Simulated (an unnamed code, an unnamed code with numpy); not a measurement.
# Carriers in CSO, part 2 of 2

Wanted: the gap, valleys, effective masses and constant-relaxation-time transport of CSO.

unnamed code; DFT PBEsol, scalar-relativistic, plane waves, PAW; PAW set soft_1.

So far, gap on the ground-state mesh (eV): step 2 (a first look on a coarse mesh) 4.92; step 3 (rough relaxation) 4.91; step 4 (relaxation) 4.87; step 5 (tighter thresholds) 4.86.

## (9) Effective masses

Central differences along 13 directions give the curvature at each extremum. Two step lengths are used, which the caption names.

Contents of input.yaml:

```yaml
crystal:
  lattice:
    - [2.7403321545, -3.2782401587, -0.0359321691]
    - [2.7403321545, 3.2782401587, -0.0359321691]
    - [-1.0358260523, 0.0, 4.0800466303]
  atoms:
    - { symbol: C, position: [0.5806909415, 0.5806909415, 0.2497854954] }
    - { symbol: S, position: [0.3194175825, 0.3194175825, 0.9892737687] }
    - { symbol: O, position: [0.7757024761, 0.7757024761, 0.4442197357] }
kpoints:
  mp_grid: { grid: [6, 6, 6] }
hamiltonian:
  xc: pbesol
  pseudopotentials: { kind: paw, paw: { folder: soft_1 }, xc_functional: pbe }
scf:
  occupations: { method: gaussian, width: 0.01 }
  n_extra_bands: 9
output:
  eigenvalues: true
  eigenstates:
    kpoints:
      - [0.091171234, -0.13043625, 0.087035678]
      - [0.094660334, -0.126947151, 0.085716823]
      - [0.086997249, -0.126262265, 0.087035678]
      - [0.091125484, -0.130482, 0.092230554]
      - [0.090686947, -0.125017631, 0.086103106]
      - [0.096589853, -0.130920537, 0.086103106]
      - [0.09360605, -0.128001434, 0.089776439]
      - [0.09367075, -0.127936734, 0.082429774]
      [... 257 more points cut here ...]
checkpoint:
  read: start.run
  write: ck
  compress: false
  write_wavefunctions: false
  write_every: 100000
```

On the command line:

```console
> dft run input.yaml --threads 4 --pin off --max-ram 10240MiB --backend cpu --events-out ev --progress --plain --runs-dir out
```

The job ended after 7.7 s (4 threads of Arm Neoverse V1, shared host; peak memory 0.4 GiB; 30 s of CPU time).

This step gave:

```yaml
gap: 4.837 eV
least_direct_gap_at_the_extrema: 5.001 eV
```

Principal masses from central differences at 0.008 and 0.03 1/Å; none where several bands meet, where no mass tensor could be fitted or where the gap at the point is too small for a parabola. Band extrema:

```tsv
band	point	k1	k2	k3	valleys in the zone	degeneracy	E - E_VBM (eV)	direct gap there (eV)	m1 (m_e)	m2 (m_e)	m3 (m_e)	DOS mass of one valley (m_e)	conductivity mass (m_e)	non-parabolicity (1/eV)
conduction	(0.09,-0.13,0.09)	0.0912	-0.1304	0.087	4	1	4.837	5.001	1.07	1.94	4.08	2.04	1.77	-
conduction	(0.09,0.09,-0.13)	0.0916	0.0916	-0.1277	2	1	4.842	5.002	1.1	1.95	4.44	2.12	1.82	-
conduction	Y	-0.5	-0.5	0	1	1	4.919	5.064	0.959	7.67	10.7	4.29	2.37	-
valence	V_2	0	-0.5	0	2	1	0	5.043	2.8	5.24	12.5	5.68	4.78	-
valence	A	0	0	-0.5	1	1	-0.0091	5.058	2.89	5.1	14.2	5.93	4.9	-
```

Cartesian directions of the cell. Directional masses, by row:

```tsv
band	point	branch from the edge	offset from the edge (eV)	m along 100 (m_e)	m along 010 (m_e)	m along 001 (m_e)	m along 110 (m_e)	m along 101 (m_e)	m along 011 (m_e)	m along 111 (m_e)
conduction	(0.09,-0.13,0.09)	1	0	1.44	2.12	1.91	1.41	1.1	2.2	1.23
conduction	(0.09,0.09,-0.13)	1	0	1.56	4.39	1.27	2.32	1.11	1.98	1.49
conduction	Y	1	0	4.67	7.59	1.08	5.71	1.12	1.91	1.58
valence	V_2	1	0	5.02	4.64	4.69	5.55	11.8	3.61	6.6
valence	A	1	0	9.81	2.89	6.04	4.48	12.6	3.92	5.95
```

The refined gap is 4.837 eV, 25 meV under the value on the ground-state mesh, which misses an extremum.

## (10) Boltzmann transport at constant relaxation time

The bands are interpolated by star functions and summed on a fine mesh. With rigid bands and one relaxation time τ, the Seebeck coefficient is free of τ and the conductivities scale with it.

This step: DFT PBEsol, scalar-relativistic, plane waves, PAW; PAW set soft_1 (unnamed code with numpy post-processing).

Numbers from this step:

```yaml
hole_density_of_states_mass_at_300_k: 11.5 m_e, all valleys
electron_density_of_states_mass_at_300_k: 7.02 m_e, all valleys; rough where light
gap_used: 4.837 eV
```

Rigid bands, constant relaxation time; rows that the mesh does not resolve are left out. Transport, by row, the first 40 of 48 rows:

```tsv
T (K)	doping (cm^-3, + holes)	mu - E_VBM (eV)	S x (uV/K)	S y (uV/K)	S z (uV/K)	sigma/tau x (1/(Ω m s))	sigma/tau y (1/(Ω m s))	sigma/tau z (1/(Ω m s))	kappa_e/tau x (W/(m K s))	kappa_e/tau y (W/(m K s))	kappa_e/tau z (W/(m K s))	S² sigma/tau x (W/(m K² s))	S² sigma/tau y (W/(m K² s))	S² sigma/tau z (W/(m K² s))	R_H, B along z (cm³/C)	Lorenz number (1e-8 V²/K²)	conductivity mass (m_e)	minority/majority carriers	mean S with tau ~ 1/DOS (uV/K)
300	-1.00e21	4.872	-183.3	-152.4	-183.1	1.02e19	4.77e18	9.26e18	7.21e13	3.10e13	6.48e13	3.42e11	1.11e11	3.10e11	-0.0056	2.31	3.49	1.40e-82	-99.4
300	-3.00e20	4.831	-263.8	-232.3	-265.5	3.21e18	1.71e18	2.91e18	2.28e13	9.77e12	2.02e13	2.23e11	9.21e10	2.05e11	-0.0197	2.25	3.24	2.30e-81	-186.5
300	-1.00e20	4.799	-351.2	-320.3	-354	1.10e18	6.04e17	9.87e17	7.62e12	3.27e12	6.75e12	1.35e11	6.20e10	1.24e11	-0.0598	2.19	3.15	2.30e-80	-277
300	-3.00e19	4.767	-452.4	-421.8	-455.6	3.31e17	1.85e17	2.98e17	2.29e12	9.81e11	2.02e12	6.78e10	3.30e10	6.19e10	-0.2	2.17	3.11	2.70e-79	-379.4
300	-1.00e19	4.738	-546.3	-515.8	-549.7	1.11e17	6.22e16	9.95e16	7.63e11	3.27e11	6.74e11	3.30e10	1.65e10	3.01e10	-0.602	2.16	3.1	2.50e-78	-473.6
300	-3.00e18	4.707	-649.8	-619.3	-653.3	3.32e16	1.87e16	2.99e16	2.29e11	9.81e10	2.02e11	1.40e10	7.17e9	1.27e10	-2.01	2.16	3.1	2.80e-77	-577.2
300	-1.00e18	4.678	-744.4	-713.9	-747.9	1.11e16	6.24e15	9.96e15	7.63e10	3.27e10	6.74e10	6.14e9	3.18e9	5.57e9	-6.02	2.16	3.1	2.50e-76	-671.9
300	-1.00e17	4.619	-942.8	-912.3	-946.3	1.11e15	6.24e14	9.96e14	7.63e9	3.27e9	6.74e9	9.85e8	5.19e8	8.92e8	-60.2	2.16	3.1	2.50e-74	-870.3
300	1.00e17	0.2376	1010	992	1013	4.44e14	5.02e14	5.12e14	2.05e9	2.02e9	2.37e9	4.53e8	4.94e8	5.25e8	56.4	1.47	5.8	2.50e-74	945.2
300	1.00e18	0.178	811.5	793.6	814.2	4.44e15	5.02e15	5.12e15	2.05e10	2.02e10	2.37e10	2.92e9	3.16e9	3.40e9	5.64	1.47	5.8	2.50e-76	746.8
300	3.00e18	0.1496	716.8	698.9	719.5	1.33e16	1.50e16	1.54e16	6.15e10	6.05e10	7.12e10	6.85e9	7.35e9	7.96e9	1.88	1.47	5.8	2.80e-77	652.1
300	1.00e19	0.1184	613.1	595.2	615.8	4.44e16	5.01e16	5.12e16	2.05e11	2.02e11	2.37e11	1.67e10	1.78e10	1.94e10	0.564	1.47	5.8	2.50e-78	548.5
300	3.00e19	0.0899	518.6	500.7	521.3	1.33e17	1.50e17	1.54e17	6.15e11	6.05e11	7.11e11	3.58e10	3.77e10	4.17e10	0.188	1.47	5.81	2.80e-79	454.1
300	1.00e20	0.0582	415.4	397.3	418	4.42e17	4.99e17	5.11e17	2.05e12	2.01e12	2.37e12	7.63e10	7.87e10	8.93e10	0.0563	1.48	5.82	2.40e-80	351.2
300	3.00e20	0.0282	322.1	303.7	324.7	1.32e18	1.48e18	1.52e18	6.11e12	6.01e12	7.08e12	1.37e11	1.36e11	1.61e11	0.0187	1.48	5.87	2.50e-81	259
300	1.00e21	-0.0083	222.9	203.5	225.3	4.28e18	4.73e18	4.97e18	2.01e13	1.97e13	2.32e13	2.13e11	1.96e11	2.52e11	0.00554	1.5	6.04	1.90e-82	162.8
600	-1.00e21	4.816	-272.5	-254.2	-270.9	9.44e18	3.62e18	8.53e18	8.58e13	3.62e13	7.65e13	7.01e11	2.34e11	6.26e11	-0.0046	1.53	3.92	1.10e-40	-212.1
600	-3.00e20	4.749	-371.4	-350.5	-370.1	2.87e18	1.14e18	2.59e18	2.66e13	1.14e13	2.37e13	3.96e11	1.41e11	3.55e11	-0.0161	1.56	3.84	1.40e-39	-305.4
600	-1.00e20	4.691	-464.4	-442.8	-463.4	9.61e17	3.88e17	8.68e17	8.97e12	3.85e12	7.97e12	2.07e11	7.61e10	1.86e11	-0.0491	1.56	3.81	1.30e-38	-397
600	-3.00e19	4.628	-567.6	-545.7	-566.6	2.89e17	1.17e17	2.61e17	2.70e12	1.16e12	2.40e12	9.30e10	3.49e10	8.37e10	-0.165	1.57	3.8	1.40e-37	-499.7
600	-1.00e19	4.571	-662.1	-640.2	-661.1	9.63e16	3.91e16	8.70e16	9.01e11	3.87e11	8.01e11	4.22e10	1.60e10	3.80e10	-0.495	1.57	3.8	1.30e-36	-594.1
600	-3.00e18	4.508	-765.8	-743.8	-764.8	2.89e16	1.17e16	2.61e16	2.70e11	1.16e11	2.40e11	1.69e10	6.50e9	1.53e10	-1.65	1.57	3.8	1.40e-35	-697.7
600	-1.00e18	4.452	-860.5	-838.5	-859.4	9.63e15	3.92e15	8.70e15	9.02e10	3.88e10	8.01e10	7.13e9	2.75e9	6.43e9	-4.95	1.57	3.8	1.30e-34	-792.3
600	-1.00e17	4.333	-1059	-1037	-1058	9.63e14	3.92e14	8.70e14	9.02e9	3.88e9	8.01e9	1.08e9	4.21e8	9.74e8	-49.5	1.57	3.8	1.30e-32	-990.8
600	1.00e17	0.5364	1087	1062	1084	3.42e14	3.37e14	3.96e14	2.67e9	2.10e9	2.77e9	4.04e8	3.80e8	4.65e8	50.5	1.17	7.86	1.30e-32	1036
600	1.00e18	0.4174	888.3	863.3	885.1	3.42e15	3.37e15	3.96e15	2.67e10	2.10e10	2.77e10	2.70e9	2.51e9	3.10e9	5.05	1.17	7.86	1.30e-34	837.4
600	3.00e18	0.3605	793.7	768.6	790.5	1.03e16	1.01e16	1.19e16	8.02e10	6.29e10	8.31e10	6.47e9	5.97e9	7.42e9	1.68	1.17	7.86	1.40e-35	742.8
600	1.00e19	0.2983	689.9	664.9	686.7	3.42e16	3.37e16	3.96e16	2.67e11	2.10e11	2.77e11	1.63e10	1.49e10	1.87e10	0.505	1.17	7.86	1.30e-36	639
600	3.00e19	0.2414	595.3	570.2	592.1	1.03e17	1.01e17	1.19e17	8.02e11	6.29e11	8.31e11	3.64e10	3.28e10	4.16e10	0.168	1.17	7.87	1.40e-37	544.5
600	1.00e20	0.1788	491.7	466.6	488.4	3.41e17	3.35e17	3.95e17	2.67e12	2.09e12	2.77e12	8.25e10	7.30e10	9.42e10	0.0504	1.17	7.89	1.30e-38	441
600	3.00e20	0.121	397.3	372.2	393.9	1.02e18	9.96e17	1.18e18	8.01e12	6.27e12	8.30e12	1.61e11	1.38e11	1.83e11	0.0167	1.18	7.94	1.40e-39	347.2
600	1.00e21	0.0553	294.7	269.4	290.9	3.33e18	3.22e18	3.85e18	2.66e13	2.07e13	2.75e13	2.89e11	2.33e11	3.26e11	0.00486	1.2	8.13	1.20e-40	246.4
900	-1.00e21	4.746	-308	-297.3	-305.9	8.63e18	3.06e18	7.76e18	8.93e13	3.34e13	7.90e13	8.19e11	2.71e11	7.26e11	-0.00373	1.15	4.34	1.60e-26	-275.1
900	-3.00e20	4.648	-410.7	-398.9	-408.7	2.61e18	9.42e17	2.35e18	2.71e13	1.03e13	2.39e13	4.41e11	1.50e11	3.92e11	-0.013	1.15	4.3	1.90e-25	-373.7
900	-1.00e20	4.562	-505	-492.8	-503	8.73e17	3.16e17	7.85e17	9.06e12	3.46e12	8.01e12	2.23e11	7.68e10	1.99e11	-0.0394	1.15	4.28	1.70e-24	-466.9
900	-3.00e19	4.468	-608.6	-596.3	-606.7	2.62e17	9.52e16	2.36e17	2.72e12	1.04e12	2.40e12	9.71e10	3.38e10	8.68e10	-0.132	1.15	4.28	1.90e-23	-570.1
900	-1.00e19	4.383	-703.3	-690.9	-701.3	8.74e16	3.17e16	7.86e16	9.07e11	3.47e11	8.02e11	4.32e10	1.52e10	3.87e10	-0.396	1.15	4.27	1.70e-22	-664.6
900	-3.00e18	4.289	-807	-794.7	-805	2.62e16	9.52e15	2.36e16	2.72e11	1.04e11	2.41e11	1.71e10	6.02e9	1.53e10	-1.32	1.15	4.27	1.90e-21	-768.3
900	-1.00e18	4.204	-901.7	-889.3	-899.7	8.74e15	3.18e15	7.86e15	9.07e10	3.47e10	8.02e10	7.11e9	2.51e9	6.37e9	-3.96	1.15	4.27	1.70e-20	-863
900	-1.00e17	4.025	-1100	-1088	-1098	8.74e14	3.18e14	7.86e14	9.07e9	3.47e9	8.02e9	1.06e9	3.76e8	9.48e8	-39.6	1.15	4.27	1.70e-18	-1061
```

Mean of the diagonal. Table of Seebeck coefficient by p-type doping:

```tsv
p-type doping (cm^-3)	300 K (μV/K)	600 K (μV/K)	900 K (μV/K)
1.0e17	1005	1077	1111
1.0e18	806	879	912
3.0e18	712	784	818
1.0e19	608	680	714
3.0e19	514	586	619
1.0e20	410	482	516
3.0e20	317	388	421
1.0e21	217	285	318
```

Density of states against energy, zero at the valence-band maximum; read off at these points:

energy (eV), density of states (states/eV/cell) and a bar:
```
   -0.750        0.0 
   -0.500        3.2 ########
   -0.250       11.0 ###########################
   -0.140       12.4 ##############################
    0.000        1.2 ###
    0.250        0.0 
    0.500        0.0 
    0.750        0.0 
    1.000        0.0 
    1.250        0.0 
    1.500        0.0 
    1.750        0.0 
    2.000        0.0 
    2.250        0.0 
    2.500        0.0 
    2.750        0.0 
    3.000        0.0 
    3.250        0.0 
    3.500        0.0 
    3.750        0.0 
    4.000        0.0 
    4.250        0.0 
    4.500        0.0 
    4.750        0.0 
    5.000        7.3 ##################
    5.250        5.6 ##############
    5.500        3.9 ##########
    5.750        0.1 
    6.000        0.1 
    6.250        0.2
```

Settings: bands on 10×10×10 points, 1589 star functions (5 a point), sums on 50×50×50; no shift of the gap.

The thermal density-of-states mass of electrons, 7.0 mₑ, differs from 5.1 mₑ from the curvature and the valley count: further valleys within a few kT add their states.

## (11) Outcome

```
gap                                                      : 4.837 eV, indirect
valence-band maximum                                     : V2
conduction-band minimum                                  : k = (0.09, -0.13, 0.09)
electron masses (mₑ)                                     : 1.07, 1.94, 4.08
electron valleys                                         : 4
hole masses (mₑ)                                         : 2.8, 5.24, 12.5
hole valleys                                             : 2
Seebeck coefficient at 300 K, n-type 1e19 cm⁻³ (x, y, z) : -546, -516, -550 µV/K
Seebeck coefficient at 300 K, p-type 1e19 cm⁻³ (x, y, z) : 613, 595, 616 µV/K
```

CSO has an indirect gap of 4.84 eV at this level, from V2 to k = (0.09, -0.13, 0.09), with conductivity masses of 1.8 mₑ (from the curvature) for electrons and 4.8 mₑ for holes. The thermal electron mass at 300 K is 3.1 mₑ, far from the curvature value, so the band is not a simple parabola over kT or further valleys take part. The conduction valley is strongly anisotropic: its heaviest mass is 3.8 times its lightest. A second conduction valley lies only 0.005 eV higher, about kT at 300 K or less and within the error of the functional, so it shares the electrons and the place of the minimum is not settled. At 1e20 cm⁻³ and 300 K the power factor over τ is larger for electrons, by a factor of 1.3; equal relaxation times are assumed, which favours heavy bands. Between 1e17 and 1e18 cm⁻³ the Seebeck coefficient of holes falls by 198 µV/K, the (k/e) ln 10 = 198 µV/K a decade of a non-degenerate gas. At 300 K and 1e18 cm⁻³ the holes give a Lorenz number of 1.47e-8 V²/K², against 1.86e-8 for one parabolic band: bands that are flat along one direction or narrow against kT pull it down (1.49e-8 in two dimensions). At 300 K and 1e18 cm⁻³ the electrons give a Lorenz number of 2.16e-8 V²/K², against 1.86e-8 for one parabolic band: non-parabolic or further bands raise it, and so does an edge that the interpolation resolves poorly, so the value is rough. Holes this heavy tend to trap themselves as small polarons, for which band transport fails. Semilocal functionals usually give gaps that are too small, and light masses that are too light along with them. The PAW files were made for PBE, whichever functional acts on the valence electrons. Heavy hole masses rest on level differences of a few meV, which the changing plane-wave count disturbs at this cutoff; they can be off by a quarter.

[Launcher and loader lines and one remark on files are left out of these logs.]

[Logs are printed without paths, hosts, clocks, repeated set-up lines and the standing remarks that a program may print on its own settings, such as how far it seeks lower states.]

[Hosts, paths, dates, database ids (printed as entryN), source tags and the programs' standing remarks are cut or masked in the printed files.]
